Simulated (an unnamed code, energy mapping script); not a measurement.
# EuO: J from the energies of magnetic orders

Wanted: the magnetic order of EuO, its couplings and an estimate of its ordering temperature, by PBE+U (6 eV).

Method: PBE with U = 6 eV on Eu f, ortho-atomic projectors; plane waves, U on orthogonalised atomic orbitals unless named otherwise, collinear spin, no spin–orbit coupling, in the unnamed code.

The experiments to compare with:

For EuO, rock salt (undoped EuO, earlier literature), “Growth of EuO single crystals at reduced temperatures” (2016, arxiv:1611.07465) quotes earlier work: ordering temperature (Curie temperature of pristine EuO) 69 K [literature value quoted for comparison].

## 1. Starting point

Symmetry: Fm-3m, No. 225, cubic system. The conventional cell has a = 5.144 Å, b = 5.144 Å, c = 5.144 Å, α = 90.00°, β = 90.00°, γ = 90.00°. Nearest to Eu lie 6 O at 2.57 Å. O has 6 Eu at 2.57 Å nearest. Farther neighbours and most contacts between anions are not listed.

A Hubbard U penalises fractional filling of the shell. It raises the cost of virtual hops to the neighbours, so couplings that rest on such hops usually weaken.

## 2. Which atoms carry moments

One run in the crystal's own cell, under PBE with U = 5.4 eV on Eu f, ortho-atomic projectors, shows which elements keep a moment. Transition or f elements with 0.3 μB or more enter the spin model; moments induced on other atoms do not.

input.yaml reads:

```yaml
crystal:
  lattice:
    - [0.0, 2.57195, 2.57195]
    - [2.57195, 0.0, 2.57195]
    - [2.57195, 2.57195, 0.0]
  atoms:
    - { symbol: Eu, position: [0.0, 0.0, 0.0], spin: 7.0 }
    - { symbol: O, position: [0.5, 0.5, 0.5] }
magnetization:
  spin_polarized: true
kpoints:
  mp_grid: { grid: [9, 9, 9] }
hamiltonian:
  xc: pbe
  hubbard:
    sites: [{ species: Eu, l: f, u_eff: 5.4 }]
    projectors: ortho-atomic
scf:
  occupations: { method: fermi_dirac, width: 0.05 }
output:
  eigenvalues: true
```

Run with:

```console
dft run input.yaml --threads 4 --pin off --max-ram 8192MiB --backend cpu --events-out ev --progress --plain --runs-dir out
```

Numbers of over 12 decimals in the logs are rounded to 6 here.

The log of the run:

```text
Engine: dft, aarch64-unknown-linux-gnu
Pseudopotentials: kind: paw
Pseudopotential: Eu, paw, valence charge 17, recommended cutoff 420 eV (normal), Eu.paw
Pseudopotential: O, paw, valence charge 6, recommended cutoff 420 eV (normal), O.paw
Functional definition: PBE
  parameter kappa = 0.804
  parameter beta = 0.066725
  exchange = pbe_x(kappa = kappa, mu = beta*pi^2/3)
  correlation = pbe_c(beta = beta)
Crystal: 2 atoms, lattice volume = 34.027 Å³
Basis set: ecut = 420 eV, 645 PW (Γ)
Bands: 22, of which v1, the nominal top of the filled ones, is band 12 counted from 1 (11 counted from 0)
Symmetry: 48 space group operations
Space group: Fm-3m (ITA 225), of the structure as read, at distance tolerance 3.2e-5 Å
Magnetic group: BNS 225.116 (UNI 1618), of the structure as read, at distance tolerance 3.2e-5 Å
k-points: 35 of 729
Non-local potential: Eu, projectors of the file, l = 0: 3, l = 1: 2, l = 2: 2, l = 3: 3
Non-local potential: O, projectors of the file, l = 0: 2, l = 1: 2, l = 2: 1
PAW form: soft (Blöchl's): semilocal exchange-correlation on the pseudo side does not see the compensation charge
PAW one-centre angular grid: Eu, 590 points (default); XC on 64 Gauss nodes
PAW one-centre angular grid: O, 110 points (default); XC on 64 Gauss nodes
Initial density: superposition of atomic densities (chi_scale 0.1, normalization cell)
Initial wavefunctions: pseudopotential atomic-orbital guess
Functional: x = pbe(κ = 0.804, μ = 0.219515), c = pbe(β = 0.066725)
SCF iter   1: F=—  HF=-9336.493462 eV  |F-HF|=—  |Δ(HF+E_count)|=         —  Δρ=7.80e-2 (↑7.80e-2 ↓7.13e-2)  dr2=6.29e0  dr2_m=4.29e-1  M=6.962 μB ∫|m|=7.018 μB  β_m=0.30  ethr=3.10e-3  ⟨swp⟩=5.6  Hψ=6762  notcnv=0  defer=9
preconditioner: auto → none  [insulator: Δε(μ)=0.117 eV  Ē_g=16.583 eV  σ=0.050 eV  W_gap=0.52  n_scr=14 (ndim 8)  ℏωp=29.2 eV  f_vac=0.000  D(μ)=0.15/eV (n_scr^D=0)  ε∞_Penn≈4.1]
SCF iter   2: F=—  HF=-9335.380982 eV  |F-HF|=—  |Δ(HF+E_count)|=    1.11e0  Δρ=4.11e-2 (↑4.11e-2 ↓3.07e-2)  dr2=5.02e-1  dr2_m=2.01e-1  M=6.971 μB ∫|m|=7.113 μB  β_m=0.31  ethr=3.10e-3  ⟨swp⟩=2.5  Hψ=3672  notcnv=0
preconditioner: auto → Kerker (q_TF=auto, 2.556 Å⁻¹)  [metal: Δε(μ)=0.081 eV  Ē_g=15.847 eV  σ=0.050 eV  W_gap=0.35  n_scr=14 (ndim 8)  ℏωp=29.2 eV  f_vac=0.000  D(μ)=0.22/eV (n_scr^D=0)]
spin=Collinear: Kerker preconditioning applied to the charge; magnetization (m = ρ↑ − ρ↓) channel mixes plain (no charge-response kernel on spin).
SCF iter   3: F=—  HF=-9335.801668 eV  |F-HF|=—  |Δ(HF+E_count)|=   4.21e-1  Δρ=2.70e-2 (↑2.70e-2 ↓1.99e-2)  dr2=2.32e-1  dr2_m=1.01e-1  M=6.985 μB ∫|m|=7.132 μB  β_m=0.59  ethr=2.18e-3  ⟨swp⟩=2.4  Hψ=2574  notcnv=0
[...]
iteration 1: the SCF starts in the orbital order of the open f shells that the search before it chose, by its bands or by converging an SCF in each of two, with that order's moments; no other order was found more than 0.2 meV higher (one found slightly lower counts as degenerate)
preconditioner: auto → none  [insulator: Δε(μ)=0.158 eV  Ē_g=15.801 eV  σ=0.050 eV  W_gap=0.61  n_scr=14 (ndim 8)  ℏωp=29.2 eV  f_vac=0.000  D(μ)=0.05/eV (n_scr^D=0)  ε∞_Penn≈4.4]
SCF iter   2: F=—  HF=-9336.550605 eV  |F-HF|=—  |Δ(HF+E_count)|=   8.96e-6  Δρ=2.03e-4 (↑2.03e-4 ↓7.42e-5)  dr2=1.70e-5  dr2_m=2.26e-6  M=7.000 μB ∫|m|=7.194 μB  β_m=0.30  ethr=3.05e-8  ⟨swp⟩=2.0  Hψ=2700  notcnv=0
SCF iter   3: F=—  HF=-9336.550599 eV  |F-HF|=—  |Δ(HF+E_count)|=   6.51e-6  Δρ=3.16e-5 (↑3.16e-5 ↓1.94e-5)  dr2=1.82e-7  dr2_m=1.61e-7  M=7.000 μB ∫|m|=7.194 μB  β_m=0.29  ethr=3.05e-8  ⟨swp⟩=2.3  Hψ=2333  notcnv=0
SCF iter   4: F=-9336.550599 eV  HF=-9336.550599 eV  |F-HF|=6.19e-8  |Δ(HF+E_count)|=   1.91e-8  Δρ=1.90e-5 (↑1.90e-5 ↓1.25e-5)  dr2=1.37e-8  dr2_m=7.04e-8  M=7.000 μB ∫|m|=7.194 μB  ethr=4.35e-10  ⟨swp⟩=4.6  Hψ=5186  notcnv=0
SCF 1 converged in 4 iterations: F = -9336.550599 eV  dr2 = 1.37e-8
[...]
SCF converged after 13 iterations (9 of them in the search for the orbital order of the open f shells)
Magnetization: 7.0000 μB (15.0000 up, 8.0000 down)
Absolute magnetization: 7.1941 μB (∫|ρ↑−ρ↓|, with the PAW one-centre terms)
Spin contamination: 0.0137 ħ² per cell (⟨S²⟩ above its minimum at these occupations)
Per-site moments (μB) at R_I (Å): [(6.754333, 1.060929), (-0.084393, 1.060929)]
Free energy (F): -9336.550599 eV
Harris-Foulkes:  -9336.550599 eV  (|F-HF|=6.19e-8)
Internal energy: -9336.549840 eV  (E = F + TS)
E sigma→0 (E₀):  -9336.550219 eV
Entropy (-TS):   -0.000758 eV (-0.379 meV/atom)
Fermi energy:    13.012605 eV
--- Per-component energies (eV) ---
  E_band       = 56.348542
  E_kinetic    = 527.609364
  E_local      = -1967.185586  (includes V_loc(G=0)·N_el)
  E_nonlocal   = 526.933387
  E_hartree    = 773.668746
  E_xc         = -252.458294
  E_vxc        = -298.970426  (∫ρ·V_xc dr)
  E_hubbard    = 0.257123  (on-site DFT+U / exact-exchange correction)
  E_vhub       = -18.232483  (the Hubbard potential's part of the band-sum identity)
  E_paw        = -6548.582071  (= ΣΔE_a)
  E_vpaw       = -261.150634  (= ΣTr[D̂ρ^β])
  E_aug_tail   = 0.002408  (compensation charges beyond the density's cutoff)
  E_ewald      = -2396.794917
  E_smearing   = -0.000758  (= −TS)
  E_closure    = -0.000000  (closes the sum)
  Σ components = -9336.550599   (vs F -9336.550599, Δ=0.00e0)
--- Band table (eV; the first three rows and the last of 70) ---
  k-point 0 ↑: bands = [... 8 lower, 11.8263, 12.2678, 12.2678, 12.2678, 12.9441, 12.9441, 12.9441, 13.8949, ... 6 higher]
  k-point 1 ↑: bands = [... 8 lower, 11.8395, 12.2252, 12.2252, 12.2690, 12.7361, 12.8070, 12.8070, 14.5456, ... 6 higher]
  k-point 2 ↑: bands = [... 8 lower, 11.8805, 12.1350, 12.1350, 12.2717, 12.4755, 12.5454, 12.5454, 15.8893, ... 6 higher]
  k-point 34 ↓: bands = [... 8 lower, 16.2027, 17.2710, 19.5851, 21.6516, 21.7616, 21.8906, 22.2469, 22.2818, ... 6 higher]
Occupation matrices written to <dir>
```

The job ended after 3.3 s (4 threads of Arm Neoverse V1, shared host; peak memory 0.38 GiB).

The column dr2 measures how far the density is from self-consistency, as an energy; F and HF (Harris–Foulkes) agree once it is small.

Spin moment in the sphere by atom:

```tsv
atom	spin moment in the sphere (μB)
Eu1	6.75
O2	-0.08
```

The run ends ferromagnetic; Eu carries the moments.

## 3. One set of occupation matrices for all orders

A corrected shell can settle in several orbital fillings. One parallel run, with an occupation width a fifth wider than the orders use, therefore is to supply the occupation matrices. All orders start from them.

input.yaml, the sections that differ from step 2:

```yaml
hamiltonian:
  xc: pbe
  hubbard:
    sites: [{ species: Eu, l: f, u_eff: 6.0 }]
    projectors: ortho-atomic
scf:
  occupations: { method: fermi_dirac, width: 0.06 }
# crystal, magnetization, kpoints, output: as in step 2
```

The log of the run:

```text
[...]
Crystal: 2 atoms, lattice volume = 34.027 Å³
Basis set: ecut = 420 eV, 645 PW (Γ)
Bands: 22, of which v1, the nominal top of the filled ones, is band 12 counted from 1 (11 counted from 0)
Symmetry: 48 space group operations
[...]
k-points: 35 of 729
[...]
SCF iter   1: F=—  HF=-9336.373076 eV  |F-HF|=—  |Δ(HF+E_count)|=         —  Δρ=8.02e-2 (↑8.02e-2 ↓7.14e-2)  dr2=6.39e0  dr2_m=4.48e-1  M=6.975 μB ∫|m|=7.033 μB  β_m=0.30  ethr=3.10e-3  ⟨swp⟩=5.5  Hψ=6760  notcnv=0  defer=19
[...]
SCF iter   6: F=-9336.523668 eV  HF=-9336.523668 eV  |F-HF|=9.12e-9  |Δ(HF+E_count)|=   1.61e-7  Δρ=5.84e-6 (↑5.84e-6 ↓5.69e-6)  dr2=2.28e-9  dr2_m=8.29e-9  M=7.000 μB ∫|m|=7.192 μB  ethr=1.94e-10  ⟨swp⟩=4.0  Hψ=5012  notcnv=0
SCF 1 converged in 6 iterations: F = -9336.523668 eV  dr2 = 2.28e-9
[...]
SCF converged after 15 iterations (9 of them in the search for the orbital order of the open f shells)
Magnetization: 7.0000 μB (15.0000 up, 8.0000 down)
Absolute magnetization: 7.1919 μB (∫|ρ↑−ρ↓|, with the PAW one-centre terms)
[...]
Per-site moments (μB) at R_I (Å): [(6.762229, 1.060929), (-0.083587, 1.060929)]
Free energy (F): -9336.523668 eV
[...]
Internal energy: -9336.523190 eV  (E = F + TS)
E sigma→0 (E₀):  -9336.523429 eV
Entropy (-TS):   -0.000478 eV (-0.239 meV/atom)
Fermi energy:    12.943001 eV
[...]
--- Band table (eV; the first three rows and the last of 70) ---
  k-point 0 ↑: bands = [... 8 lower, 11.5957, 12.0421, 12.0421, 12.0421, 12.7874, 12.7874, 12.7874, 13.9125, ... 6 higher]
  k-point 1 ↑: bands = [... 8 lower, 11.6109, 12.0000, 12.0000, 12.0433, 12.5645, 12.6396, 12.6396, 14.5613, ... 6 higher]
  k-point 2 ↑: bands = [... 8 lower, 11.6556, 11.9103, 11.9103, 12.0460, 12.2760, 12.3524, 12.3524, 15.9042, ... 6 higher]
  k-point 34 ↓: bands = [... 8 lower, 16.2115, 17.2844, 19.5967, 21.8323, 22.0524, 22.1497, 22.6037, 22.6264, ... 6 higher]
Occupation matrices written to <dir>
```

Wall time 3.2 s (4 threads); peak memory 0.38 GiB.

Numbers from this step:

* final state: ferromagnetic
* electrons in the corrected shells: 6.951 e
* largest moment: 6.762 μB

## 4. Run 1 (parallel; cell A, 4 atoms)

Each cell gets its own parallel run on the same mesh, so that most of the mesh error cancels in the differences.

input.yaml reads:

```yaml
crystal:
  lattice:
    - [0.0, -2.57195, -2.57195]
    - [-2.57195, 0.0, -2.57195]
    - [2.57195, 2.57195, -5.1439]
  atoms:
    - { symbol: Eu, position: [0.5, 0.5, 0.5], spin: 7.0 }
    - { symbol: Eu, position: [0.0, 0.0, 0.0], spin: 7.0 }
    - { symbol: O, position: [0.75, 0.75, 0.75] }
    - { symbol: O, position: [0.25, 0.25, 0.25] }
magnetization:
  spin_polarized: true
kpoints:
  mp_grid: { grid: [8, 8, 8] }
hamiltonian:
  xc: pbe
  hubbard:
    sites:
      - { species: Eu, l: f, u_eff: 6.0 }
      - { site: 0, l: f, u_eff: 6.0, starting_ns: [{ spin: up, occupation_matrix: eu1_major }, { spin: down, occupation_matrix: eu1_minor }] }
      - { site: 1, l: f, u_eff: 6.0, starting_ns: [{ spin: up, occupation_matrix: eu1_major }, { spin: down, occupation_matrix: eu1_minor }] }
    projectors: ortho-atomic
    occupation_matrices:
      eu1_major:
        matrix:
          - [0.989, 0.0, 0.0, 0.0, 0.0, 0.0, 0.0]
          - [0.0, 0.992, 0.0, 0.0, 0.0, 0.002, 0.0]
          - [0.0, 0.0, 0.992, 0.0, 0.0, 0.0, -0.002]
          - [0.0, 0.0, 0.0, 0.993, 0.0, 0.0, 0.0]
          - [0.0, 0.0, 0.0, 0.0, 0.987, 0.0, 0.0]
          - [0.0, 0.002, 0.0, 0.0, 0.0, 0.99, 0.0]
          - [0.0, 0.0, -0.002, 0.0, 0.0, 0.0, 0.99]
      eu1_minor:
        matrix:
          - [0.005, 0.0, 0.0, 0.0, 0.0, 0.0, 0.0]
          - [0.0, 0.003, 0.0, 0.0, 0.0, -0.001, 0.0]
          - [0.0, 0.0, 0.003, 0.0, 0.0, 0.0, 0.001]
          - [0.0, 0.0, 0.0, 0.002, 0.0, 0.0, 0.0]
          - [0.0, 0.0, 0.0, 0.0, 0.001, 0.0, 0.0]
          - [0.0, -0.001, 0.0, 0.0, 0.0, 0.003, 0.0]
          - [0.0, 0.0, 0.001, 0.0, 0.0, 0.0, 0.003]
scf:
  occupations: { method: fermi_dirac, width: 0.05 }
output:
  eigenvalues: true
  write_density: true
  write_potential: true
  elf: true
  volumetric_format: npy
```

The log of the run:

```text
Warning: crystal.symmetry: narrowed to the stabiliser of the occupation matrices — unitary ops 24 → 8; lowered by the specified shells (site 0, l: f), (site 1, l: f); largest admitted image defect 1.3e-15, smallest excluded 1.0e-3 — at a rounding scale rather than a splitting's, so precision (not physics) most likely lowered the group: (i) a fixed point transcribed at too few decimals — re-emit the block at full precision (to 7 decimals or more, rounded to nearest) from a symmetrised source (a converged report's `n_mat` / `n_mat_spinor`) (of a frozen-density pass: in the run whose state it reads); [rest of the remark cut]
[...]
Crystal: 4 atoms, lattice volume = 68.053 Å³
Basis set: ecut = 420 eV, 1297 PW (Γ)
Bands: 36, of which v1, the nominal top of the filled ones, is band 23 counted from 1 (22 counted from 0)
Symmetry: 8 space group operations
k-points: 150 of 512
[...]
Starting moments: Σ|m| = 14 μB on 2 of 4 sites
[...]
SCF iter   1: F=—  HF=-18671.383301 eV  |F-HF|=—  |Δ(HF+E_count)|=         —  Δρ=3.52e-1 (↑3.52e-1 ↓2.74e-1)  dr2=1.45e1  dr2_m=5.89e1  M=14.000 μB ∫|m|=14.406 μB  β_m=1.00  ethr=3.10e-3  ⟨swp⟩=5.3  Hψ=37672  notcnv=0  defer=4
[...]
spin=Collinear: Resta preconditioning applied to the charge; magnetization (m = ρ↑ − ρ↓) channel mixes plain (no charge-response kernel on spin).
SCF iter   2: F=—  HF=-18655.847489 eV  |F-HF|=—  |Δ(HF+E_count)|=    1.55e1  Δρ=6.38e-2 (↑6.38e-2 ↓3.34e-2)  dr2=2.78e0  dr2_m=1.05e0  M=14.000 μB ∫|m|=14.362 μB  β_m=1.00  ethr=3.10e-3  ⟨swp⟩=3.5  Hψ=30154  notcnv=0  defer=584
[...]
SCF iter   8: F=—  HF=-18672.723688 eV  |F-HF|=—  |Δ(HF+E_count)|=   3.40e-1  Δρ=4.87e-3 (↑4.55e-3 ↓4.87e-3)  dr2=8.86e-5  dr2_m=1.38e-2  M=14.000 μB ∫|m|=14.372 μB  β_m=0.30  ethr=5.20e-7  ⟨swp⟩=3.3  Hψ=24649  notcnv=0  defer=704
[...]
spin-set hold released at iteration 8 (site moments contracting): the magnetisation degrees of freedom join the quasi-Newton model from the next iteration; the mixer history was flushed
SCF iter   9: F=—  HF=-18672.884281 eV  |F-HF|=—  |Δ(HF+E_count)|=   1.61e-1  Δρ=4.02e-3 (↑3.76e-3 ↓4.02e-3)  dr2=5.17e-5  dr2_m=9.41e-3  M=14.000 μB ∫|m|=14.373 μB  β_m=0.64  ethr=1.93e-7  ⟨swp⟩=3.3  Hψ=26211  notcnv=0  defer=702
[...]
SCF iter  15: F=-18673.047232 eV  HF=-18673.047232 eV  |F-HF|=3.00e-9  |Δ(HF+E_count)|=   5.96e-8  Δρ=4.86e-6 (↑4.86e-6 ↓2.00e-6)  dr2=7.27e-9  dr2_m=6.61e-9  M=14.000 μB ∫|m|=14.384 μB  ethr=2.17e-10  ⟨swp⟩=11.9  Hψ=48693  notcnv=0
SCF 1 converged in 15 iterations: F = -18673.047232 eV  dr2 = 7.27e-9
[...]
SCF converged after 15 iterations
Magnetization: 14.0000 μB (30.0000 up, 16.0000 down)
Absolute magnetization: 14.3837 μB (∫|ρ↑−ρ↓|, with the PAW one-centre terms)
[...]
Per-site moments (μB) at R_I (Å): [(6.762256, 1.060929), (6.762256, 1.060929), (-0.083590, 1.060929), (-0.083590, 1.060929)]
Free energy (F): -18673.047232 eV
[...]
Internal energy: -18673.046723 eV  (E = F + TS)
E sigma→0 (E₀):  -18673.046978 eV
Entropy (-TS):   -0.000509 eV (-0.127 meV/atom)
Fermi energy:    12.915853 eV
[...]
--- Specified on-site occupations, and those of the state reported ---
  electrons in the specified blocks: 13.9060 specified, 13.9028 found
  site 0 (l=f) ↓: largest change of an orbital's occupation 0.0009; electrons 0.0200 specified, 0.0188 found; spectral distance 0.0015
[...]
site 1 (l=f) ↑: largest change of an orbital's occupation 0.0005; electrons 6.9330 specified, 6.9326 found; spectral distance 0.0005
[...]
--- Band table (eV; the first three rows and the last of 300) ---
  k-point 0 ↑: bands = [... 19 lower, 11.7651, 12.0112, 12.0112, 12.0344, 12.0423, 12.0428, 12.0428, 12.0519, ... 9 higher]
  k-point 1 ↑: bands = [... 19 lower, 11.7742, 12.0268, 12.0268, 12.0285, 12.0285, 12.0405, 12.0426, 12.0515, ... 9 higher]
  k-point 2 ↑: bands = [... 19 lower, 11.8001, 11.9908, 11.9908, 12.0437, 12.0504, 12.0655, 12.0756, 12.0756, ... 9 higher]
  k-point 149 ↓: bands = [... 19 lower, 18.4404, 20.0883, 20.0883, 20.5672, 20.5672, 21.9202, 21.9202, 22.1679, ... 9 higher]
Occupation matrices written to <dir>
```

Elapsed: 24 s, on 4 threads; peak memory 0.87 GiB.

Spin moment in the sphere by atom:

```tsv
atom	spin moment in the sphere (μB)
Eu1	6.76
Eu2	6.76
O3	-0.08
O4	-0.08
```

The run ends ferromagnetic.

Spin density in the ac plane at fractional y = 0.000, with atoms of Eu within 0.2 Å of it.

Ten even steps from '0' (0 e/Å³) to '9' (16 e/Å³), each cell a mean:
```
75200000000014
22100000000001
00000000000000
00000000000000
00000000000000
00000000000000
00000000000000
00000000000000
00000000000000
00000000000000
00000000000000
00000000000000
00000000000000
00000000000000
00000000000000
00000000000000
00000000000000
00000000000000
00000000000000
00000000000000
00000000000000
10000000000012
53000000000025
96100000000027
```
Columns run along a (3.6 Å), rows up along c (6.3 Å). Atoms in or near the plane, at fractional coordinates: Eu at (0.00, 0.00).

ELF in the ac plane at fractional y = 0.000, with atoms of Eu within 0.2 Å of it. It is the smooth field of the valence electrons, not physical close to the nuclei.

Ten even steps from '_' (0.03) to '@' (0.78), each cell a mean:
```
..==@@@@**..______..==@@@@**
%%%%@@@@++..__....__::**@@@@
@@@@@@%%==....----..__::**@@
**##**==..__--**##**--....==
::--::..__..++%%@@%%##--..__
__________::**%%@@@@@@**--..
________..--**%%@@@@@@%%++::
..________::++**%%%%%%##++--
..________..::==++++++++==::
______________....::::::....
____________________________
____________________________
____________________________
__......::....______________
..::--======--::..__________
..--++##%%%%##**--..________
..--**%%@@@@@@##++::________
__::++%%@@@@@@%%++::________
..__..++%%@@@@%%==..__..::::
++::..::++####**::__..==****
@@##==....--++--....==##@@@@
@@@@%%==..__....__::**@@@@@@
==##@@##--________::##@@%%==
__==@@@@++..______::##@@%%..
```
Columns run along a (3.6 Å), rows up along c (6.3 Å). Atoms in or near the plane, at fractional coordinates: Eu at (0.00, 0.00).

(Continued in part 2 of 3.)

[Logs and program files are shortened in this print: banners, set-up blocks, solver, clock and traceback lines can be left out without a mark of their own.]

[Logs are printed without paths, hosts, clocks, repeated set-up lines and the standing remarks that a program may print on its own settings, such as how far it seeks lower states.]

[Hosts, paths, dates, database ids (printed as entryN), source tags and the programs' standing remarks are cut or masked in the printed files.]

[Where a cell is said to come from a database of computed structures, the database is the Materials Project.]
